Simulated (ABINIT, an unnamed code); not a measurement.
ScHO2 (P6_3/mmc), treated twice.

```
Sc H O
1.0
     3.23353    0.00000    0.00000
    -1.61677    2.80032    0.00000
     0.00000    0.00000    9.06213
Sc H O
2 2 4
Direct
  0.00000 0.00000 0.50000
  0.00000 0.00000 0.00000
  0.66667 0.33333 0.75000
  0.33333 0.66667 0.25000
  0.66667 0.33333 0.61559
  0.66667 0.33333 0.88441
  0.33333 0.66667 0.11559
  0.33333 0.66667 0.38441
```

The cell and positions are those that the Materials Project relaxed with its own functionals (PBE, PBE+U or r2SCAN), kept fixed.

The first (ABINIT, G0W0 on PBEsol, norm-conserving files, 3×3×1 mesh, 78 bands, screening to 114.3 eV, Godby-Needs plasmon pole) moved the gap on the mesh from 4.03 eV to 6.68 eV.

Q: What gap does the second give (ABINIT, G0W0 on PBEsol, norm-conserving files, 3×3×1 mesh, 78 bands, screening to 114.3 eV, Engel-Farid plasmon pole)?

6.75 eV, that is +0.07 eV from the first. These two treatments agree here; that need not hold for other pole counts or grids.

In the G0W0 run levels were corrected at 2 k points alone, so a gap called «on the mesh» is the least over those, and an edge elsewhere would be missed.

A denser mesh or path gives a starting gap of 3.69 eV: the GW mesh misses a band edge, so its gaps are not the fundamental one.

Measured cost of this study's runs, whether or not they are used above (ABINIT, PBEsol, ScHO2, 8 atoms, cutoff 36 Ha), all on 4 MPI ranks of Arm Neoverse V1, shared host:

| run | k-mesh | bands | screening cutoff | frequencies | runs | wall time |
| --- | --- | --- | --- | --- | --- | --- |
| SCF | 6×6×2 | – | – | – | 1 | 41 s |
| states at fixed density | 3×3×1 | 171 | – | – | 1 | 56 s |
| screening | 3×3×1 | 78 | 4.2 Ha | plasmon pole | 1 | 12 s |
| G0W0 self-energy | 3×3×1 | 78 | 4.2 Ha | plasmon pole | 2 | 5.1 to 6.5 s each |

Each time is that of one step. Some steps read the files of earlier runs, which need not all be listed here.

[Paths, hosts, dates, memory and timing lines, banners, echoed tables and standing remarks are left out of the program output.]

[Logs are printed without paths, hosts, clocks, repeated set-up lines and the standing remarks that a program may print on its own settings, such as how far it seeks lower states.]

[Runs of the session that timed out or met a known fault of the program may be left out.]

[Hosts, paths, dates, database ids (printed as entryN), source tags and the programs' standing remarks are cut or masked in the printed files.]

[G0W0 gaps are taken among the corrected bands and points alone; a level outside them can change the order at an edge.]

[Where the unnamed code stands beside ABINIT at settings called matched, ABINIT's density can come from a denser mesh and the files from another edition; pairs whose starting gaps differed by over 0.03 eV were left out, so agreement reads better than it is.]
